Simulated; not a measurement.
# Tc of CePRuO (P4/nmm) from its phonons

Wanted: λ, ω_log and Tc of CePRuO (P4/nmm). The cell shown first is a relaxed one, from steps not shown here.

Program: an electronic-structure code. Level of theory: DFT PBEsol, scalar-relativistic, plane waves, PAW, the trivalent lanthanide norm-conserving with 4f in the core; PAW set nc+soft_1. Results are calculated unless marked as measured.

In doubt: the program doubts the meshes or the phonons of the coupling sums, which bears on λ, Tc and transport values.

### 1. The cell after earlier relaxation steps

Symmetry: P4/nmm, No. 129, tetragonal system. The conventional cell has a = 4.036 Å, b = 4.036 Å, c = 8.338 Å, α = 90.00°, β = 90.00°, γ = 90.00°. Ce has 4 O at 2.36 Å nearest. Nearest to P lie 4 Ru at 2.32 Å. Nearest to Ru lie 4 P at 2.32 Å. Nearest to O lie 4 Ce at 2.36 Å. Farther neighbours and most contacts between anions are not listed.

### 2. Electron–phonon run: q 2×2×1, k 6×6×3, scattering 8×8×8

The run that gives the couplings also evaluates McMillan's and Allen and Dynes's formulas and, where asked, the Eliashberg equations, over a range of μ*.

File input.yaml:

```yaml
crystal:
  lattice:
    - [4.0357064113, 0.0, 0.0]
    - [0.0, 4.0357064113, 0.0]
    - [0.0, 0.0, 8.3383663311]
  atoms:
    - { symbol: Ce, position: [0.0, 0.5, 0.8520805324] }
    - { symbol: Ce, position: [0.5, 0.0, 0.1479194676] }
    - { symbol: P, position: [0.5, 0.0, 0.6365370833] }
    - { symbol: P, position: [0.0, 0.5, 0.3634629167] }
    - { symbol: Ru, position: [0.0, 0.0, 0.5] }
    - { symbol: Ru, position: [0.5, 0.5, 0.5] }
    - { symbol: O, position: [0.5, 0.5, 0.0] }
    - { symbol: O, position: [0.0, 0.0, 0.0] }
kpoints:
  mp_grid: { grid: [6, 6, 3] }
hamiltonian:
  xc: pbesol
  pseudopotentials:
    kind: paw
    paw:
      Ce: "pseudopotentials/pbe/nc/lanthanide_3plus/Ce.nc.paw"
      folder: soft_1
    xc_functional: pbe
scf:
  occupations: { method: methfessel_paxton, width: 0.2 }
output:
  eigenvalues: true
phonons:
  method: dfpt
  qmesh: [2, 2, 1]
  temperatures: { t_max: 1000, t_step: 50 }
  qpath:
    path:
      - [[0.0, 0.0, 0.0], [0.0, 0.5, 0.0], [0.5, 0.5, 0.0], [0.0, 0.0, 0.0], [0.0, 0.0, 0.5], [0.0, 0.5, 0.5], [0.5, 0.5, 0.5], [0.0, 0.0, 0.5]]
      - [[0.0, 0.5, 0.0], [0.0, 0.5, 0.5]]
      - [[0.5, 0.5, 0.0], [0.5, 0.5, 0.5]]
    npoints: 10
  electrical_resistivity:
    mesh: [8, 8, 8]
    temperatures: [20.0, 50.0, 80.0, 100.0, 150.0, 200.0, 273.0, 300.0, 400.0, 500.0, 600.0, 800.0]
  superconductivity: { mesh: [8, 8, 8] }
```

The run is started by

```console
dft run input.yaml --threads 8 --pin off --max-ram 20480MiB --backend cpu --events-out ev --progress --plain --runs-dir out
```

Numbers of over 12 decimals in the logs are rounded to 6 here.

What it wrote:

```text
Ce: read from a norm-conserving record beside PAW files; such a site has no one-centre terms, and under a hybrid no exact exchange with its core (scaled_semilocal), whatever hamiltonian.pseudopotentials.frozen_core_exchange says
Engine: dft, aarch64-unknown-linux-gnu
Pseudopotentials: kind: paw
Pseudopotential: Ce, nc, valence charge 11, recommended cutoff 653.07327 eV (normal), <dir>
Pseudopotential: P, paw, valence charge 5, recommended cutoff 420 eV (normal), soft_1/P.paw
Pseudopotential: Ru, paw, valence charge 16, recommended cutoff 420 eV (normal), soft_1/Ru.paw
Pseudopotential: O, paw, valence charge 6, recommended cutoff 420 eV (normal), soft_1/O.paw
Functional definition: PBEsol
  exchange = pbesol_x
  correlation = pbesol_c
Crystal: 8 atoms, lattice volume = 135.806 Å³
Basis set: ecut = 653.07327 eV, 5135 PW (Γ), exchange–correlation on 72×72×144 points (8 copies of the dense FFT grid, shifted against one another)
Bands: 46, of which v1, the nominal top of the filled ones, is band 38 counted from 1 (37 counted from 0)
Symmetry: 16 space group operations
k-points: 20 of 108
Non-local potential: Ce, projectors of the file, l = 0: 2, l = 1: 2, l = 2: 2, l = 3: 1
Non-local potential: P, projectors of the file, l = 0: 2, l = 1: 2, l = 2: 1
Non-local potential: Ru, projectors of the file, l = 0: 3, l = 1: 2, l = 2: 2, l = 3: 1
Non-local potential: O, projectors of the file, l = 0: 2, l = 1: 2, l = 2: 1
PAW form: soft (Blöchl's): semilocal exchange-correlation on the pseudo side does not see the compensation charge
PAW frozen core: P, regenerated for the run's functional, and the local potential with it (the file was generated under x = pbe(κ = 0.804, μ = 0.219515), c = pbe(β = 0.066725))
PAW frozen core: Ru, regenerated for the run's functional, and the local potential with it (the file was generated under x = pbe(κ = 0.804, μ = 0.219515), c = pbe(β = 0.066725))
PAW frozen core: O, regenerated for the run's functional, and the local potential with it (the file was generated under x = pbe(κ = 0.804, μ = 0.219515), c = pbe(β = 0.066725))
PAW one-centre angular grid: P, 110 points (default); XC on 64 Gauss nodes
PAW one-centre angular grid: Ru, 590 points (default); XC on 64 Gauss nodes
PAW one-centre angular grid: O, 110 points (default); XC on 64 Gauss nodes
Initial density: superposition of atomic densities (chi_scale 0.1, normalization cell, long waves kept (reshape's long-wave potential 0.47 eV rms))
Initial wavefunctions: pseudopotential atomic-orbital guess
Functional: x = pbesol(κ = 0.804, μ = 0.123457), c = pbesol(β = 0.046)
SCF iter   1: F=—  HF=-16189.290350 eV  |F-HF|=—  |Δ(HF+E_count)|=         —  Δρ=8.94e-2  dr2=1.25e1  ethr=3.10e-3  ⟨swp⟩=6.8  Hψ=3960  notcnv=0
preconditioner: auto → Kerker (q_TF=auto, 2.477 Å⁻¹)  [metal: Δε(μ)=0.043 eV  Ē_g=10.489 eV  σ=0.200 eV  W_gap=0.18  n_scr=38 (ndim 8)  ℏωp=23.8 eV  f_vac=0.000  D(μ)=4.28/eV (n_scr^D=38)]
SCF iter   2: F=—  HF=-16187.069114 eV  |F-HF|=—  |Δ(HF+E_count)|=    2.22e0  S|Δr|=    0.00e0  Δρ=3.27e-2  dr2=2.03e0  ethr=3.10e-3  ⟨swp⟩=2.9  Hψ=1949  notcnv=0  defer=51
SCF iter   3: F=—  HF=-16186.704869 eV  |F-HF|=—  |Δ(HF+E_count)|=   3.64e-1  S|Δr|=    0.00e0  Δρ=1.03e-2  dr2=5.48e-1  ethr=2.68e-3  ⟨swp⟩=2.0  Hψ=1314  notcnv=0  defer=51
SCF iter   4: F=—  HF=-16186.631598 eV  |F-HF|=—  |Δ(HF+E_count)|=   7.33e-2  S|Δr|=    0.00e0  Δρ=4.31e-3  dr2=2.02e-1  ethr=7.21e-4  ⟨swp⟩=1.0  Hψ=1080  notcnv=0  defer=51
SCF iter   5: F=—  HF=-16186.596557 eV  |F-HF|=—  |Δ(HF+E_count)|=   3.50e-2  S|Δr|=    0.00e0  Δρ=2.57e-3  dr2=5.82e-2  ethr=2.65e-4  ⟨swp⟩=2.3  Hψ=1229  notcnv=0  defer=51
SCF iter   6: F=—  HF=-16186.585778 eV  |F-HF|=—  |Δ(HF+E_count)|=   1.08e-2  S|Δr|=    0.00e0  Δρ=9.18e-4  dr2=4.34e-3  ethr=7.66e-5  ⟨swp⟩=1.9  Hψ=1077  notcnv=0  defer=51
SCF iter   7: F=—  HF=-16186.584958 eV  |F-HF|=—  |Δ(HF+E_count)|=   8.20e-4  S|Δr|=    0.00e0  Δρ=3.39e-4  dr2=2.30e-4  ethr=5.71e-6  ⟨swp⟩=2.1  Hψ=1482  notcnv=0  defer=59
SCF iter   8: F=—  HF=-16186.584958 eV  |F-HF|=—  |Δ(HF+E_count)|=   4.98e-7  S|Δr|=    0.00e0  Δρ=8.33e-5  dr2=1.24e-5  ethr=3.02e-7  ⟨swp⟩=2.1  Hψ=1337  notcnv=0  defer=59
SCF iter   9: F=—  HF=-16186.584951 eV  |F-HF|=—  |Δ(HF+E_count)|=   7.00e-6  S|Δr|=    0.00e0  Δρ=2.04e-5  dr2=7.19e-7  ethr=1.63e-8  ⟨swp⟩=2.0  Hψ=1422  notcnv=0  defer=59
SCF iter  10: F=—  HF=-16186.585087 eV  |F-HF|=—  |Δ(HF+E_count)|=   1.35e-4  S|Δr|=    0.00e0  Δρ=5.26e-6  dr2=3.84e-8  ethr=9.46e-10  ⟨swp⟩=2.4  Hψ=1353  notcnv=0  defer=59
[...]
SCF 1 converged in 14 iterations: F = -16186.585087 eV  dr2 = 1.12e-12
  greatest PAW one-centre occupation: 1.000 electrons in one spin orbital (limit 2), on the Ru atom at site 5 (counted from 0), in its partial waves of l = 0
phonons: the bands overlap, so this run is a metal and interpolates without the dipole-dipole term. If the crystal is really an insulator or semiconductor, its LO-TO splitting is missing
NSCF: frozen V_eff on 20 k-points
NSCF: frozen V_eff on 32 k-points
DFPT response loops at q = (0, 0, 0) (fractional): preconditioner auto → Kerker (q_TF=auto, 2.477 Å⁻¹) (partly filled bands, converged f_vac=0.000); β = 1.00, the filter's whole step (`scf.mixing.beta` (0.50) is not read by the response loops under this deck's `scf.mixing.preconditioner`; to damp them name `kerker` or `kerker_dos`, under which they read `scf.mixing.beta`, and type it under 1.00, their step now; both keys bind the ground state too); Broyden in place of MSR1
NSCF: frozen V_eff on 64 k-points
DFPT response loops at q = (0, -0.5, 0) (fractional): mixed as the last ones told, above
NSCF: frozen V_eff on 64 k-points
DFPT response loops at q = (-0.5, -0.5, 0) (fractional): mixed as the last ones told, above
[...]
SCF iter   5: F=—  HF=-16186.596557 eV  |F-HF|=—  |Δ(HF+E_count)|=   3.50e-2  S|Δr|=    0.00e0  Δρ=2.57e-3  dr2=5.82e-2  ethr=2.65e-4  ⟨swp⟩=2.3  Hψ=1229  notcnv=0  defer=51
SCF iter   6: F=—  HF=-16186.585778 eV  |F-HF|=—  |Δ(HF+E_count)|=   1.08e-2  S|Δr|=    0.00e0  Δρ=9.18e-4  dr2=4.34e-3  ethr=7.66e-5  ⟨swp⟩=1.9  Hψ=1077  notcnv=0  defer=51
SCF iter   7: F=—  HF=-16186.584958 eV  |F-HF|=—  |Δ(HF+E_count)|=   8.20e-4  S|Δr|=    0.00e0  Δρ=3.39e-4  dr2=2.30e-4  ethr=5.71e-6  ⟨swp⟩=2.1  Hψ=1482  notcnv=0  defer=59
SCF iter   8: F=—  HF=-16186.584958 eV  |F-HF|=—  |Δ(HF+E_count)|=   4.98e-7  S|Δr|=    0.00e0  Δρ=8.33e-5  dr2=1.24e-5  ethr=3.02e-7  ⟨swp⟩=2.1  Hψ=1337  notcnv=0  defer=59
[...]
mean free path at 20 K (of a tensor a third of its trace): 7703 nm by what each carries, 4076 by the Fermi surface alone
  Hall coefficient in a weak field at 20 K (a third of the trace): -5.400e-10 m³/C (how far it moves between the two finest meshes is not known); by each state's relaxation time: -6.000e-10 m³/C; by a constant relaxation time: -3.279e-10 m³/C
  mean free path at 50 K (of a tensor a third of its trace): 179 nm by what each carries, 134 by the Fermi surface alone
  Hall coefficient in a weak field at 50 K (a third of the trace): 1.656e-10 m³/C (how far it moves between the two finest meshes is not known); by each state's relaxation time: 7.918e-11 m³/C; by a constant relaxation time: -3.287e-10 m³/C
  mean free path at 80 K (of a tensor a third of its trace): 58.9 nm by what each carries, 45.0 by the Fermi surface alone
  Hall coefficient in a weak field at 80 K (a third of the trace): 2.102e-10 m³/C (how far it moves between the two finest meshes is not known); by each state's relaxation time: 1.528e-10 m³/C; by a constant relaxation time: -3.239e-10 m³/C
  mean free path at 100 K (of a tensor a third of its trace): 37.8 nm by what each carries, 28.9 by the Fermi surface alone
  Hall coefficient in a weak field at 100 K (a third of the trace): 1.972e-10 m³/C (how far it moves between the two finest meshes is not known); by each state's relaxation time: 1.478e-10 m³/C; by a constant relaxation time: -3.223e-10 m³/C
  mean free path at 150 K (of a tensor a third of its trace): 18.8 nm by what each carries, 14.2 by the Fermi surface alone
  Hall coefficient in a weak field at 150 K (a third of the trace): 1.651e-10 m³/C (how far it moves between the two finest meshes is not known); by each state's relaxation time: 1.178e-10 m³/C; by a constant relaxation time: -3.222e-10 m³/C
  mean free path at 200 K (of a tensor a third of its trace): 12.5 nm by what each carries, 9.31 by the Fermi surface alone
  Hall coefficient in a weak field at 200 K (a third of the trace): 1.520e-10 m³/C (how far it moves between the two finest meshes is not known); by each state's relaxation time: 1.003e-10 m³/C; by a constant relaxation time: -3.250e-10 m³/C
  mean free path at 273 K (of a tensor a third of its trace): 8.68 nm by what each carries, 6.29 by the Fermi surface alone
  Hall coefficient in a weak field at 273 K (a third of the trace): 1.428e-10 m³/C (how far it moves between the two finest meshes is not known); by each state's relaxation time: 8.277e-11 m³/C; by a constant relaxation time: -3.331e-10 m³/C
  mean free path at 300 K (of a tensor a third of its trace): 7.90 nm by what each carries, 5.65 by the Fermi surface alone
  Hall coefficient in a weak field at 300 K (a third of the trace): 1.375e-10 m³/C (how far it moves between the two finest meshes is not known); by each state's relaxation time: 7.407e-11 m³/C; by a constant relaxation time: -3.372e-10 m³/C
  mean free path at 400 K (of a tensor a third of its trace): 6.19 nm by what each carries, 4.20 by the Fermi surface alone
  Hall coefficient in a weak field at 400 K (a third of the trace): 9.839e-11 m³/C (how far it moves between the two finest meshes is not known); by each state's relaxation time: 2.182e-11 m³/C; by a constant relaxation time: -3.562e-10 m³/C
  mean free path at 500 K (of a tensor a third of its trace): 5.36 nm by what each carries, 3.42 by the Fermi surface alone
  Hall coefficient in a weak field at 500 K (a third of the trace): 2.970e-11 m³/C (how far it moves between the two finest meshes is not known); by each state's relaxation time: -5.929e-11 m³/C; by a constant relaxation time: -3.785e-10 m³/C
  mean free path at 600 K (of a tensor a third of its trace): 4.84 nm by what each carries, 2.92 by the Fermi surface alone
  Hall coefficient in a weak field at 600 K (a third of the trace): -5.165e-11 m³/C (how far it moves between the two finest meshes is not known); by each state's relaxation time: -1.515e-10 m³/C; by a constant relaxation time: -4.015e-10 m³/C
  mean free path at 800 K (of a tensor a third of its trace): 4.21 nm by what each carries, 2.31 by the Fermi surface alone
  Hall coefficient in a weak field at 800 K (a third of the trace): -2.234e-10 m³/C (how far it moves between the two finest meshes is not known); by each state's relaxation time: -3.412e-10 m³/C; by a constant relaxation time: -4.457e-10 m³/C
  the resistivity times a path that all electrons share, by the Fermi surface of the deck's mesh alone (a third of the trace): 4.730e-15 Ω·m²
  not converged in the mesh (λ; λ_tr; the resistivity at 20 K by 16.58 %; the resistivity at 50 K by 4.00 %; the resistivity at 80 K by 3.58 %; the resistivity at 100 K by 4.65 %; the resistivity at 150 K by 5.87 %; the resistivity at 200 K by 5.58 %; the resistivity at 273 K by 5.20 %; the resistivity at 300 K by 5.18 %; the resistivity at 400 K by 11.25 %; the resistivity at 500 K by 16.58 %; the resistivity at 600 [...]
  vibrations of 4 cells: unjudged by the run; compare a larger repeat
  the changes of the potential over all sites missed a rigid shift's by 0.00 % (the site terms' by 0.02 %)
  at the force constants' own smearing the fine mesh and the k-points of their solves give squared frequencies that differ by 14.1 % of the larger at the most, at (0, 0, 0)
--- Superconductivity: potentials and phonons of a 2×2×1 supercell ---
           mesh         λ    ħω_log (meV)  μ* declared at (meV)
          8×8×8    0.3230          22.064               30.360
          4×4×4    0.2587          22.033               29.745
  λ by the species' shares of the modes' patterns: Ce 0.0770, P 0.1113, Ru 0.1077, O 0.0271
  with the Fermi level up to 67.0 meV (the hardest mode) off, states and modes as they are: density of states 1.0710 to 2.1237 /eV of one spin and cell, λ 0.1955 to 0.3997
  transition temperature on the deck's mesh (K), isotropic and anisotropic, restricted to the Fermi surface (FSR) and over the full bandwidth (FBW), and the last with the density of states resolved in a narrower window:
        μ*   McMillan   Allen–Dynes      iso. FSR      iso. FBW    aniso. FSR    aniso. FBW  narrow window
      0.08      0.497         0.504         0.417         0.412         0.628         0.637          0.637
      0.10      0.243         0.246         0.196         0.186         0.348         0.346          0.351
      0.12      0.098         0.099    none_found    none_found         0.178         0.169          0.175
      0.13      0.056         0.057    none_found    none_found         0.123         0.113          0.119
      0.14      0.030         0.030    none_found    none_found    none_found    none_found     none_found
      0.16      0.006         0.006    none_found    none_found    none_found    none_found     none_found
      0.20      0.000         0.000    none_found    none_found    none_found    none_found     none_found
  none_found: no transition down to 0.1 K
  isotope coefficients −∂ln Tc/∂ln M under μ* = 0.13, the force constants as they are, of the isotropic transitions restricted to the Fermi surface and over the full bandwidth: Ce - and -, P - and -, Ru - and -, O - and -
  gaps at the Fermi level over the full bandwidth under μ* = 0.1, 0.086 K: -0.002 to 0.098 meV
  gaps at the Fermi level over the full bandwidth under μ* = 0.13, 0.028 K: -0.004 to 0.033 meV
  not converged in the mesh (λ, the transition temperature): between neighbouring meshes, the two finest first, λ moves by 19.91 % and the anisotropic transition temperature over the full bandwidth at μ* = 0.13 by (not known); converged means that the two finest part by at most 2.00 % and 5.00 %
  vibrations of 4 cells: unjudged by the run; compare a larger repeat
  the changes of the potential over all sites missed a rigid shift's by 0.00 % (the site terms' by 0.02 %)
  at the force constants' own smearing the fine mesh and the k-points of their solves give squared frequencies that differ by 14.1 % of the larger at the most, at (0, 0, 0)
[key lines of the parts left out:]
SCF converged after 14 iterations
Free energy (F): -16186.585087 eV
Fermi energy:    13.302108 eV
```

It took 8.7 min on 8 threads of Arm Neoverse V1, shared host; peak memory 4.7 GiB; 66 min of CPU time.

In the SCF lines HF is the Harris–Foulkes energy and dr2 the Hartree energy of the density residual, in eV; the loop may stop once dr2 is under the threshold and the program's other checks hold. Hψ counts applications of the Hamiltonian.

The files freeze the 4f shell of Ce into the core, so its moment is left out.

This step gave:

| Property | Result |
| --- | --- |
| volume per atom | 16.98 Å³/atom |
| metallic on mesh | yes |
| gap on the k-mesh | 0 eV |
| zero point energy | 0.3914 eV/cell |
| share of imaginary modes in the plain interpolation between solved wavevectors | 6.00e-4 |
| highest frequency, solved or plainly interpolated | 539.5 cm⁻¹ |
| Debye temperature (second moment) | 549 K |
| resistivity at 300 K | 251.5 μΩ cm, mean of the axes |
| coupling constant λ | 0.323 |
| density of states at the Fermi level | 1.756 states/eV a spin and cell |
| log mean phonon energy ħω_log | 22.06 meV |
| transport coupling constant λ_tr | 0.3278, 0.3278, 0.4115 (xx, yy, zz) |
| Drude plasma energy | 3.531, 3.531, 0.7808 eV (xx, yy, zz) |
| resistivity times mean free path | 19.22, 19.22, 103.5 × 10⁻¹⁶ Ω m² (xx, yy, zz) |
| second-moment phonon energy ħω₂ | 30.36 meV |

An empty cell: under 1 mK by a formula, or no transition down to the floor of the Eliashberg search. Transition temperatures:

```tsv
μ*	McMillan Tc (K)	Allen–Dynes Tc (K)	isotropic Fermi-surface Tc (K)	isotropic full bandwidth Tc (K)	anisotropic Fermi-surface Tc (K)	anisotropic full bandwidth Tc (K)	anisotropic narrow window Tc (K)
0.08	0.497	0.504	0.417	0.412	0.628	0.637	0.637
0.1	0.243	0.246	0.196	0.186	0.348	0.346	0.351
0.12	0.0978	0.0989	-	-	0.178	0.169	0.175
0.13	0.0563	0.0569	-	-	0.123	0.113	0.119
0.14	0.0297	0.03	-	-	-	-	-
0.16	0.00584	0.0059	-	-	-	-	-
0.2	-	-	-	-	-	-	-
```

(Continued in part 2 of 2.)

[Logs are printed without paths, hosts, clocks, repeated set-up lines and the standing remarks that a program may print on its own settings, such as how far it seeks lower states.]

[Hosts, paths, dates, database ids (printed as entryN), source tags and the programs' standing remarks are cut or masked in the printed files.]
